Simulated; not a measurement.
# Magnetocrystalline anisotropy of EuZn2As2

Wanted: the anisotropy energy of EuZn2As2 on more than one mesh.

Calculated with an electronic-structure code; LDA with U = 6 eV on Eu f; plane-wave spin-polarised DFT, collinear, default PAW files, self-consistent single point.

### Step 1. Starting point

The structure is trigonal, space group P-3m1 (No. 164). Conventional cell: a = 4.207 Å, b = 4.207 Å, c = 7.088 Å, α = 90.00°, β = 90.00°, γ = 120.00°. Nearest to Eu lie 6 As at 3.08 Å. Nearest to Zn lie 4 As at 2.53 to 2.59 Å. Nearest to As lie 4 Zn at 2.53 to 2.59 Å and 3 Eu at 3.08 Å. Farther neighbours are not listed.

Coordinates:

```cif
data_structure
_symmetry_space_group_name_H-M 'P-3m1'
_symmetry_Int_Tables_number 164
_cell_length_a 4.2070
_cell_length_b 4.2070
_cell_length_c 7.0876
_cell_angle_alpha 90.000
_cell_angle_beta 90.000
_cell_angle_gamma 120.000
_cell_volume 108.64
loop_
_atom_site_label
_atom_site_type_symbol
_atom_site_symmetry_multiplicity
_atom_site_Wyckoff_symbol
_atom_site_fract_x
_atom_site_fract_y
_atom_site_fract_z
_atom_site_occupancy
Eu1 Eu 1 a 0.00000 0.00000 0.00000 1
Zn1 Zn 2 d 0.66667 0.33333 0.36751 1
As1 As 2 d 0.66667 0.33333 0.73305 1
```

### Step 2. The magnetic state

The anisotropy is taken about the ferromagnetic state from the start «ferro +», the lowest with moments of 2 typed orders that finished; other orders were not tried. Wavevectors q are in fractions of the reciprocal vectors of the smallest cell of the crystal, not of the conventional one.

Contents of input.yaml:

```yaml
crystal:
  lattice:
    - [4.2070070711, 0.0, 0.0]
    - [-2.1035035355, 3.6433749974, 0.0]
    - [0.0, 0.0, 7.0875974526]
  atoms:
    - { symbol: Eu, position: [0.0, 0.0, 0.0], spin: 7.0 }
    - { symbol: Zn, position: [0.66666667, 0.33333333, 0.36750673] }
    - { symbol: Zn, position: [0.33333333, 0.66666667, 0.63249327] }
    - { symbol: As, position: [0.66666667, 0.33333333, 0.73305313] }
    - { symbol: As, position: [0.33333333, 0.66666667, 0.26694687] }
magnetization:
  spin_polarized: true
kpoints:
  mp_grid: { grid: [10, 10, 6] }
hamiltonian:
  xc: lda
  hubbard: { sites: [{ species: Eu, l: f, u_eff: 6.0 }] }
scf:
  occupations: { method: fermi_dirac, width: 0.15 }
  lower_state_search: "off"
checkpoint:
  write: ground.run
  compress: false
  write_wavefunctions: false
  write_every: 100000
```

Started as:

```
> dft run input.yaml --threads 4 --pin off --max-ram 8192MiB --backend cpu --events-out ev --progress --plain --runs-dir out
```

Numbers of over 12 decimals in the logs are rounded to 6 here.

Log:

```text
Eu: projections on atomic orbitals take those of the free atom [Kr 4d10] 4f7 5s2 5p6 5d0 6s2, of charge +0.00 (hamiltonian.pseudopotentials.projection_atoms); the dataset's partial waves leave at most 1.0e-3 of an orbital's norm unspanned inside its sphere
Zn: projections on atomic orbitals take those of the free atom [Ar] 3d10 4s2, of charge +0.00 (hamiltonian.pseudopotentials.projection_atoms); the dataset's partial waves leave at most 6.8e-7 of an orbital's norm unspanned inside its sphere
As: projections on atomic orbitals take those of the free atom [Ar] 3d10 4s2 4p3, of charge +0.00 (hamiltonian.pseudopotentials.projection_atoms); the dataset's partial waves leave at most 1.7e-6 of an orbital's norm unspanned inside its sphere
band count auto-derived: 48, from the close of a first SCF at 47 (N_el = 71.0; filled up to band 36; 47 by the electrons, moments and atoms)
Engine: dft, aarch64-unknown-linux-gnu
Pseudopotentials: kind: paw
Pseudopotential: Eu, paw, valence charge 17, recommended cutoff 420 eV (normal), Eu.paw
Pseudopotential: Zn, paw, valence charge 12, recommended cutoff 420 eV (normal), Zn.paw
Pseudopotential: As, paw, valence charge 15, recommended cutoff 420 eV (normal), As.paw
Functional definition: SPW92
  exchange = slater_x
  correlation = pw_c
Crystal: 5 atoms, lattice volume = 108.637 Å³
Basis set: ecut = 420 eV, 2081 PW (Γ)
Bands: 47, of which v1, the nominal top of the filled ones, is band 36 counted from 1 (35 counted from 0)
Symmetry: 12 space group operations
Space group: P-3m1 (ITA 164), of the structure as read, at distance tolerance 4.8e-5 Å
Magnetic group: BNS 164.85 (UNI 1315), of the structure as read, at distance tolerance 4.8e-5 Å
k-points: 72 of 600
Non-local potential: Eu, projectors of the file, l = 0: 3, l = 1: 2, l = 2: 2, l = 3: 3
Non-local potential: Zn, projectors of the file, l = 0: 2, l = 1: 2, l = 2: 3, l = 3: 1
Non-local potential: As, projectors of the file, l = 0: 2, l = 1: 2, l = 2: 3, l = 3: 1
PAW form: soft (Blöchl's): semilocal exchange-correlation on the pseudo side does not see the compensation charge
PAW frozen core: Eu, regenerated for the run's functional, and the local potential with it (the file was generated under x = pbe(κ = 0.804, μ = 0.219515), c = pbe(β = 0.066725))
PAW frozen core: Zn, regenerated for the run's functional, and the local potential with it (the file was generated under x = pbe(κ = 0.804, μ = 0.219515), c = pbe(β = 0.066725))
PAW frozen core: As, regenerated for the run's functional, and the local potential with it (the file was generated under x = pbe(κ = 0.804, μ = 0.219515), c = pbe(β = 0.066725))
PAW one-centre angular grid: Eu, 590 points (default); XC on 64 Gauss nodes
PAW one-centre angular grid: Zn, 590 points (default); XC on 64 Gauss nodes
PAW one-centre angular grid: As, 590 points (default); XC on 64 Gauss nodes
Initial density: superposition of atomic densities (chi_scale 0.1, normalization cell)
Starting moments: Σ|m| = 7 μB on 1 of 5 sites
Initial wavefunctions: pseudopotential atomic-orbital guess
Functional: x = slater, c = lda
SCF iter   1: F=—  HF=-24608.406659 eV  |F-HF|=—  |Δ(HF+E_count)|=         —  Δρ=1.99e-1 (↑1.99e-1 ↓1.49e-1)  dr2=8.21e0  dr2_m=2.97e1  M=7.033 μB ∫|m|=7.531 μB  β_m=1.00  ethr=3.10e-3  ⟨swp⟩=6.0  Hψ=26527  notcnv=0
preconditioner: auto → Kerker (q_TF=auto, 2.542 Å⁻¹)  [metal: Δε(μ)=0.133 eV  Ē_g=10.389 eV  σ=0.150 eV  W_gap=0.21  n_scr=34 (ndim 8)  ℏωp=24.9 eV  f_vac=0.010  D(μ)=0.29/eV (n_scr^D=0)]
spin=Collinear: Kerker preconditioning applied to the charge; magnetization (m = ρ↑ − ρ↓) channel mixes plain (no charge-response kernel on spin).
SCF iter   2: F=—  HF=-24600.752975 eV  |F-HF|=—  |Δ(HF+E_count)|=    7.65e0  Δρ=3.79e-2 (↑3.79e-2 ↓1.81e-2)  dr2=3.32e0  dr2_m=5.52e-1  M=7.006 μB ∫|m|=7.328 μB  β_m=1.00  ethr=3.10e-3  ⟨swp⟩=3.5  Hψ=18972  notcnv=0  defer=13
[...]
E_paw        = -13211.454522  (= ΣΔE_a)
  E_vpaw       = -573.215678  (= ΣTr[D̂ρ^β])
  E_aug_tail   = -0.000642  (compensation charges beyond the density's cutoff)
  E_ewald      = -7327.347093
  E_core_change = 8.399631  (= ΣΔE_core)
  E_smearing   = -0.020386  (= −TS)
  E_closure    = 0.000000  (closes the sum)
  Σ components = -24608.604193   (vs F -24608.604193, Δ=0.00e0)
--- Band table (eV; the first three rows and the last of 144) ---
  k-point 0 ↑: bands = [... 32 lower, 8.2145, 8.2988, 8.5633, 8.5633, 10.2132, 10.3685, 10.3685, 10.5871, ... 7 higher]
  k-point 1 ↑: bands = [... 32 lower, 8.2151, 8.2987, 8.6581, 8.6581, 9.4955, 10.1803, 10.1803, 10.3649, ... 7 higher]
  k-point 2 ↑: bands = [... 32 lower, 8.2168, 8.2987, 8.6604, 8.8918, 8.8918, 9.7944, 9.7944, 10.2729, ... 7 higher]
  k-point 71 ↓: bands = [... 32 lower, 12.1392, 12.2673, 14.2416, 14.5653, 14.6112, 15.0608, 15.8096, 16.3243, ... 7 higher]
Bands: 48, of which v1, the nominal top of the filled ones, is band 36 counted from 1 (35 counted from 0)
Initial density: handed on by an earlier stage of this run
Starting moments: Σ|m| = 7 μB on 1 of 5 sites; this step starts from the density that it was given
iter 1 solved again at ethr=2.20e-7 eV; its pass at ethr=3.10e-3 eV (dr2=1.56e-4 eV) is discarded
SCF iter   1: F=—  HF=-24608.604194 eV  |F-HF|=—  |Δ(HF+E_count)|=         —  Δρ=4.13e-6 (↑4.09e-6 ↓4.13e-6)  dr2=8.48e-8  dr2_m=9.51e-11  M=6.995 μB ∫|m|=7.167 μB  β_m=0.30  ethr=2.20e-7  ⟨swp⟩=3.4  Hψ=46736  notcnv=0
eigensolver tolerance schedule: the retry pair's looser diagonalisation over-reported the residual by 1838.55 of it (diagonalisation noise at 0.15 of the residual, at the tolerance the schedule requests for it); recorded, not acted on — ethr = c·dr2/N_el stays at c = 1.0e-1
preconditioner: auto → Kerker (q_TF=auto, 2.542 Å⁻¹)  [metal: Δε(μ)=0.003 eV  Ē_g=12.123 eV  σ=0.150 eV  W_gap=0.00  n_scr=34 (ndim 8)  ℏωp=24.9 eV  f_vac=0.027  D(μ)=0.23/eV (n_scr^D=0)]
spin=Collinear: Kerker preconditioning applied to the charge; magnetization (m = ρ↑ − ρ↓) channel mixes plain (no charge-response kernel on spin).
SCF iter   2: F=—  HF=-24608.604193 eV  |F-HF|=—  |Δ(HF+E_count)|=   2.32e-7  Δρ=1.48e-6 (↑1.46e-6 ↓1.48e-6)  dr2=3.68e-8  dr2_m=1.01e-11  M=6.995 μB ∫|m|=7.167 μB  β_m=0.35  ethr=1.19e-10  ⟨swp⟩=7.8  Hψ=27140  notcnv=0
SCF iter   3: F=-24608.604193 eV  HF=-24608.604193 eV  |F-HF|=1.31e-8  |Δ(HF+E_count)|=   2.64e-9  Δρ=1.12e-6 (↑1.10e-6 ↓1.12e-6)  dr2=2.52e-8  dr2_m=4.54e-12  M=6.995 μB ∫|m|=7.167 μB  ethr=5.18e-11  ⟨swp⟩=1.7  Hψ=15601  notcnv=0
SCF 2 converged in 3 iterations: F = -24608.604193 eV  dr2 = 2.52e-8
SCF converged after 21 iterations (18 of them on 47 bands)
Magnetization: 6.9955 μB (38.9977 up, 32.0023 down)
Absolute magnetization: 7.1657 μB (∫|ρ↑−ρ↓|, with the PAW one-centre terms)
Spin contamination: 0.0288 ħ² per cell (⟨S²⟩ above its minimum at these occupations)
Per-site moments (μB) at R_I (Å): [(6.879437, 1.270028), (-0.00557292, 1.044172), (-0.00557292, 1.044172), (-0.023815, 1.044172), (-0.023815, 1.044172)]
Free energy (F): -24608.604193 eV
Harris-Foulkes:  -24608.604193 eV  (|F-HF|=1.31e-8)
Internal energy: -24608.583808 eV  (E = F + TS)
E sigma→0 (E₀):  -24608.594000 eV
Entropy (-TS):   -0.020386 eV (-4.077 meV/atom)
Fermi energy:    10.287963 eV
--- Per-component energies (eV) ---
  E_band       = -409.403426
  E_kinetic    = 823.526339
  E_local      = -8810.739381  (includes V_loc(G=0)·N_el)
  E_nonlocal   = 387.040529
  E_hartree    = 4127.113641
  E_xc         = -605.264016
  E_vxc        = -469.569713  (∫ρ·V_xc dr)
  E_hubbard    = 0.138282  (on-site DFT+U / exact-exchange correction)
  E_vhub       = -20.669139  (the Hubbard potential's part of the band-sum identity)
  E_paw        = -13211.451097  (= ΣΔE_a)
  E_vpaw       = -573.218374  (= ΣTr[D̂ρ^β])
  E_aug_tail   = -0.000642  (compensation charges beyond the density's cutoff)
  E_ewald      = -7327.347093
  E_core_change = 8.399631  (= ΣΔE_core)
  E_smearing   = -0.020386  (= −TS)
  E_closure    = -0.000000  (closes the sum)
  Σ components = -24608.604193   (vs F -24608.604193, Δ=0.00e0)
--- Band table (eV; the first three rows and the last of 144) ---
  k-point 0 ↑: bands = [... 32 lower, 8.2145, 8.2987, 8.5633, 8.5633, 10.2132, 10.3685, 10.3685, 10.5870, ... 8 higher]
  k-point 1 ↑: bands = [... 32 lower, 8.2151, 8.2987, 8.6581, 8.6581, 9.4954, 10.1802, 10.1802, 10.3649, ... 8 higher]
  k-point 2 ↑: bands = [... 32 lower, 8.2168, 8.2987, 8.6604, 8.8917, 8.8917, 9.7943, 9.7943, 10.2729, ... 8 higher]
  k-point 71 ↓: bands = [... 32 lower, 12.1392, 12.2673, 14.2415, 14.5653, 14.6112, 15.0608, 15.8096, 16.3243, ... 8 higher]
Occupation matrices written to <dir>
```

Elapsed: 27 s, on 4 threads of Arm Neoverse V2, shared host; peak memory 0.94 GiB.

Site moment by atom:

```tsv
atom	site moment (μB)
Eu1	6.88
Zn2	-0.01
Zn3	-0.01
As4	-0.02
As5	-0.02
```

### Step 3. Anisotropy on a 10×10×6 mesh

Without spin–orbit coupling the computed energy does not depend on the moments' direction. This run adds it in second variation and turns the moments along several directions.

input.yaml, the sections that differ from step 2:

```yaml
crystal:
  lattice:
    - [4.2070070711, 0.0, 0.0]
    - [-2.1035035355, 3.6433749974, 0.0]
    - [0.0, 0.0, 7.0875974526]
  atoms:
    - { symbol: Eu, position: [0.0, 0.0, 0.0], spin: 6.9 }
    - { symbol: Zn, position: [0.66666667, 0.33333333, 0.36750673] }
    - { symbol: Zn, position: [0.33333333, 0.66666667, 0.63249327] }
    - { symbol: As, position: [0.66666667, 0.33333333, 0.73305313] }
    - { symbol: As, position: [0.33333333, 0.66666667, 0.26694687] }
output:
  eigenstates:
    nscf_kmesh: { grid: [10, 10, 6] }
    top_band: c108
    magnetocrystalline_anisotropy: {}
checkpoint:
  read: ground.run
# magnetization, kpoints, hamiltonian, scf: as in step 2
```

Log:

```text
Warning: checkpoint.read: spin seed differs: saved …, current …; the loaded state replaces the seed-built initial guess (but the starting_ns of a DFT+U solve that opens without the state's occupation matrices), so the run may converge into the producing seed's basin, or, where the symmetry group that follows from this deck's starting moments and starting_ns does not hold the saved magnetisation, lose that magnetisation at its first build. Where atoms have moved since the state was saved, this difference can also decide whether moments are moved with them. A self-consistent run of this deck without the state starts from its starting moments and, under a DFT+U term, its starting_ns
[...]
band count auto-derived: 48 (N_el = 71.0; filled up to band 36; 47 by the electrons, moments and atoms)
[...]
Crystal: 5 atoms, lattice volume = 108.637 Å³
Basis set: ecut = 420 eV, 2081 PW (Γ)
Bands: 48, of which v1, the nominal top of the filled ones, is band 36 counted from 1 (35 counted from 0)
[... 1 set-up line left out ...]
[...]
k-points: 72 of 600
[...]
Stability of the state it starts from, as read at its close in the collinear treatment: not read negative (Ritz values of 1 − χ₀K, real part plus size of imaginary part, from 0.91 to 0.93, by the mixing steps of its first SCF, on fewer bands, under the symmetry group of the SCF that read it); its run was given moments
[...]
SCF iter   3: F=-24608.604193 eV  HF=-24608.604193 eV  |F-HF|=5.89e-9  |Δ(HF+E_count)|=   1.00e-9  Δρ=1.25e-6 (↑1.25e-6 ↓6.05e-7)  dr2=6.39e-9  dr2_m=2.79e-10  M=6.995 μB ∫|m|=7.167 μB  ethr=2.85e-11  ⟨swp⟩=1.5  Hψ=15701  notcnv=0
SCF 1 converged in 3 iterations: F = -24608.604193 eV  dr2 = 6.39e-9
[...]
NSCF: frozen V_eff on 72 k-points
Magnetocrystalline anisotropy: 0 of 72 k-points coupled
Magnetocrystalline anisotropy: 45 of 72 k-points coupled
Magnetocrystalline anisotropy: 72 of 72 k-points coupled
WARN: output.eigenstates.magnetocrystalline_anisotropy: its error can be most of it. The directions' energies differ by 1.06e-4 eV, and taking the induced magnetisation to first order in the spin–orbit coupling leaves an estimated error of 2.61e-4 eV. Compare self-consistent runs with magnetization.spin_orbit
SCF converged after 3 iterations
Magnetization: 6.9955 μB (38.9977 up, 32.0023 down)
Absolute magnetization: 7.1657 μB (∫|ρ↑−ρ↓|, with the PAW one-centre terms)
[...]
Per-site moments (μB) at R_I (Å): [(6.879433, 1.270028), (-0.00557248, 1.044172), (-0.00557248, 1.044172), (-0.023815, 1.044172), (-0.023815, 1.044172)]
Free energy (F): -24608.604193 eV
[...]
Internal energy: -24608.583807 eV  (E = F + TS)
E sigma→0 (E₀):  -24608.594000 eV
Entropy (-TS):   -0.020386 eV (-4.077 meV/atom)
Fermi energy:    10.287971 eV
[...]
--- Band table (eV; the first three rows and the last of 144) ---
  k-point 0 ↑: bands = [... 32 lower, 8.2146, 8.2988, 8.5633, 8.5633, 10.2132, 10.3685, 10.3685, 10.5871, ... 8 higher]
  k-point 1 ↑: bands = [... 32 lower, 8.2152, 8.2988, 8.6581, 8.6581, 9.4955, 10.1802, 10.1802, 10.3649, ... 8 higher]
  k-point 2 ↑: bands = [... 32 lower, 8.2169, 8.2988, 8.6604, 8.8917, 8.8917, 9.7943, 9.7943, 10.2729, ... 8 higher]
  k-point 71 ↓: bands = [... 32 lower, 12.1392, 12.2673, 14.2416, 14.5653, 14.6112, 15.0608, 15.8096, 16.3243, ... 8 higher]
Occupation matrices written to <dir>
```

It took 57 s on 4 threads; peak memory 1.6 GiB.

Read from the output:

* free energy: -24608.6042 eV
* magnetization: 6.995 μB
* symmetry operations: 12
* final state: ferromagnetic
* electrons in the Hubbard shells: 6.982 electrons
* kernel scale: 1.005
* Goldstone residual: 0.007240
* uniaxial constants K1, K2: -0.09757, -0.008738 meV
* K1, K2 by tetrahedra: -0.1135, -0.01249 meV

Force theorem, second variation; meV a cell from the first direction. Anisotropy, by row:

```tsv
x	y	z	energy (meV)	energy tetrahedra (meV)	beyond first order (meV)	spread (meV)	spread tetrahedra (meV)	on atom Eu1 (meV)	on atom Zn2 (meV)	on atom Zn3 (meV)	on atom As4 (meV)	on atom As5 (meV)
0	0	1	0	0	0.261	0	0	0	0	0	0	0
1	0	0	-0.1063	-0.1259	0.1867	0.09236	0.1951	-0.06905	-0.004185	-0.004185	-0.01203	-0.01203
0.866	0.5	0	-0.1063	-0.1262	0.1867	0.09129	0.195	-0.06906	-0.004185	-0.004185	-0.01204	-0.01204
0.7071	0	0.7071	-0.05097	-0.05987	0.152	0.05253	0.07551	-0.03244	-0.002023	-0.002023	-0.005582	-0.005582
0.6124	0.3535	0.7071	-0.0522	-0.06106	0.149	0.04772	0.07486	-0.0334	-0.002047	-0.002047	-0.00592	-0.00592
```

Energies count from the first direction. The columns «spread» are the scatter between sub-meshes. A cell here is the cell of the run, with 5 atoms. «Beyond first order» is the run's estimate of what its approximation leaves out. The last columns give the parts found on single atoms, which need not add up to the whole.

The directions spread over 0.106 meV a cell, the easiest of those tried, (1.00, 0.00, 0.00), lying 90° from the conventional c axis. The largest of the run's measures of uncertainty (scatter between sub-meshes where computed, gap between the sums, terms beyond first order) is 0.261 meV.

### Step 4. Anisotropy on a 8×8×4 mesh

Differences of this size are sensitive to the sampling, so the pass is repeated on another mesh.

Edit input.yaml of step 3 so:

```diff
@@ -23,3 +23,3 @@
   eigenstates:
-    nscf_kmesh: { grid: [10, 10, 6] }
+    nscf_kmesh: { grid: [8, 8, 4] }
     top_band: c108
```

Log:

```text
[...]
Crystal: 5 atoms, lattice volume = 108.637 Å³
Basis set: ecut = 420 eV, 2081 PW (Γ)
Bands: 48, of which v1, the nominal top of the filled ones, is band 36 counted from 1 (35 counted from 0)
[... 1 set-up line left out ...]
[...]
k-points: 72 of 600
[...]
SCF iter   3: F=-24608.604193 eV  HF=-24608.604193 eV  |F-HF|=5.89e-9  |Δ(HF+E_count)|=   1.00e-9  Δρ=1.25e-6 (↑1.25e-6 ↓6.05e-7)  dr2=6.39e-9  dr2_m=2.79e-10  M=6.995 μB ∫|m|=7.167 μB  ethr=2.85e-11  ⟨swp⟩=1.5  Hψ=15701  notcnv=0
SCF 1 converged in 3 iterations: F = -24608.604193 eV  dr2 = 6.39e-9
[...]
Magnetocrystalline anisotropy: 0 of 35 k-points coupled
Magnetocrystalline anisotropy: 35 of 35 k-points coupled
[...]
SCF converged after 3 iterations
Magnetization: 6.9955 μB (38.9977 up, 32.0023 down)
Absolute magnetization: 7.1657 μB (∫|ρ↑−ρ↓|, with the PAW one-centre terms)
[...]
Per-site moments (μB) at R_I (Å): [(6.879433, 1.270028), (-0.00557248, 1.044172), (-0.00557248, 1.044172), (-0.023815, 1.044172), (-0.023815, 1.044172)]
Free energy (F): -24608.604193 eV
[...]
Internal energy: -24608.583807 eV  (E = F + TS)
E sigma→0 (E₀):  -24608.594000 eV
Entropy (-TS):   -0.020386 eV (-4.077 meV/atom)
Fermi energy:    10.287971 eV
[...]
--- Band table (eV; the first three rows and the last of 144) ---
  k-point 0 ↑: bands = [... 32 lower, 8.2146, 8.2988, 8.5633, 8.5633, 10.2132, 10.3685, 10.3685, 10.5871, ... 8 higher]
  k-point 1 ↑: bands = [... 32 lower, 8.2152, 8.2988, 8.6581, 8.6581, 9.4955, 10.1802, 10.1802, 10.3649, ... 8 higher]
  k-point 2 ↑: bands = [... 32 lower, 8.2169, 8.2988, 8.6604, 8.8917, 8.8917, 9.7943, 9.7943, 10.2729, ... 8 higher]
  k-point 71 ↓: bands = [... 32 lower, 12.1392, 12.2673, 14.2416, 14.5653, 14.6112, 15.0608, 15.8096, 16.3243, ... 8 higher]
Occupation matrices written to <dir>
```

Run time: 36 s. Hardware: 4 threads; peak memory 1.1 GiB.

This step gave:

* free energy: -24608.6042 eV
* magnetization: 6.995 μB
* symmetry operations: 12
* final state: ferromagnetic
* electrons in the Hubbard shells: 6.982 electrons
* kernel scale: 1.005
* Goldstone residual: 0.007111
* uniaxial constants K1, K2: -0.09480, -0.009048 meV
* K1, K2 by tetrahedra: -0.1028, -0.02040 meV

Force theorem, second variation; meV a cell from the first direction. Anisotropy, by row:

```tsv
x	y	z	energy (meV)	energy tetrahedra (meV)	beyond first order (meV)	on atom Eu1 (meV)	on atom Zn2 (meV)	on atom Zn3 (meV)	on atom As4 (meV)	on atom As5 (meV)
0	0	1	0	0	0.25	0	0	0	0	0
1	0	0	-0.1038	-0.1228	0.1812	-0.06762	-0.003913	-0.003913	-0.01163	-0.01163
0.866	0.5	0	-0.1038	-0.1237	0.1812	-0.06762	-0.003913	-0.003913	-0.01163	-0.01163
0.7071	0	0.7071	-0.04966	-0.05646	0.1492	-0.03173	-0.001883	-0.001883	-0.005326	-0.005326
0.6124	0.3535	0.7071	-0.05096	-0.05836	0.1468	-0.03271	-0.001908	-0.001908	-0.005698	-0.005698
```

The directions spread over 0.104 meV a cell, the easiest of those tried, (1.00, 0.00, 0.00), lying 90° from the conventional c axis. The largest of the run's measures of uncertainty (scatter between sub-meshes where computed, gap between the sums, terms beyond first order) is 0.250 meV.

### Step 5. Convergence

```tsv
mesh	range of energies (meV a cell)	easiest, from c (°)	time
8×8×4	0.104	90	36 s
10×10×6	0.106	90	57 s
```

### Step 6. Summary of results

```
spread of the directions' energies : 0.106 meV a cell
largest measure of uncertainty     : 0.261 meV
```

**Reading.** The easy direction is not determined: the directions spread over 0.106 meV a cell, while its error estimate, its scatter between sub-meshes or the gap between its two sums reaches 0.261 meV. Between the last two meshes the direction of the smeared sum stays and the size goes from 0.104 to 0.106 meV.

To bear in mind: The dipole–dipole energy is not included. The cell is a computed entry of a database, at its computed volume; whether it is the phase that this substance takes at low temperature was not checked, so the results belong to this structure alone. The program's own search for lower states was off in the run that this rests on. The 4f shell is half filled, so it carries no orbital moment to first order.

[Logs and program files are shortened in this print: banners, set-up blocks, solver, clock and traceback lines can be left out without a mark of their own.]

[Logs are printed without paths, hosts, clocks, repeated set-up lines and the standing remarks that a program may print on its own settings, such as how far it seeks lower states.]

[Hosts, paths, dates, database ids (printed as entryN), source tags and the programs' standing remarks are cut or masked in the printed files.]

[Where a cell is said to come from a database of computed structures, the database is the Materials Project.]
